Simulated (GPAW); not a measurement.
Records of electronic-structure calculations.

```cif
data_wo3
_symmetry_space_group_name_H-M 'Pm-3m'
_symmetry_Int_Tables_number 221
_cell_length_a 3.8062
_cell_length_b 3.8062
_cell_length_c 3.8062
_cell_angle_alpha 90.000
_cell_angle_beta 90.000
_cell_angle_gamma 90.000
_cell_volume 55.14
loop_
_atom_site_label
_atom_site_type_symbol
_atom_site_symmetry_multiplicity
_atom_site_Wyckoff_symbol
_atom_site_fract_x
_atom_site_fract_y
_atom_site_fract_z
_atom_site_occupancy
W1 W 1 a 0.00000 0.00000 0.00000 1
O1 O 3 d 0.00000 0.00000 0.50000 1
_calc_subject 'WO3 (Pm-3m): G0W0 with GPAW, start to end'
_calc_method 'DFT, LDA, plane waves, PAW (and 1 further level or step)'
_calc_program 'GPAW 26.7.0'
_calc_settings_of_one_run 'cutoff 600 eV, GPAW PAW setups 1.2.1 data release, 4×4×4 k-mesh, nbands 364'
_calc_cost '3 runs, 82 s in all on 4 MPI ranks of Arm Neoverse V2, shared host (the runs of this entry)'
_calc_notes 'The cell and positions are those that the Materials Project relaxed with its own functionals (PBE, PBE+U or r2SCAN), kept fixed. Limits: no spin-orbit coupling. Bands and cutoff are finite, so the gap is not at the basis limit. The miss can reach some tenths of an eV and take either sign; the mesh is an error of its own. The 4×4×4 mesh is coarse for this cell, which bears on the long-range parts of exchange and screening.'
_calc_lda_gap '0.49 eV, indirect'
_calc_g0w0_gap_on_the_mesh '1.48 eV'
_calc_gw_settings '4×4×4 mesh, 164 bands, screening to 120 eV, Godby-Needs plasmon pole'
_calc_known_limits 'not at the basis limit; no spin-orbit coupling; coarse k mesh'
```

[Paths, hosts, dates, memory and timing lines, banners, echoed tables and standing remarks are left out of the program output.]

[Logs are printed without paths, hosts, clocks, repeated set-up lines and the standing remarks that a program may print on its own settings, such as how far it seeks lower states.]

[Runs of the session that timed out or met a known fault of the program may be left out.]

[Hosts, paths, dates, database ids (printed as entryN), source tags and the programs' standing remarks are cut or masked in the printed files.]
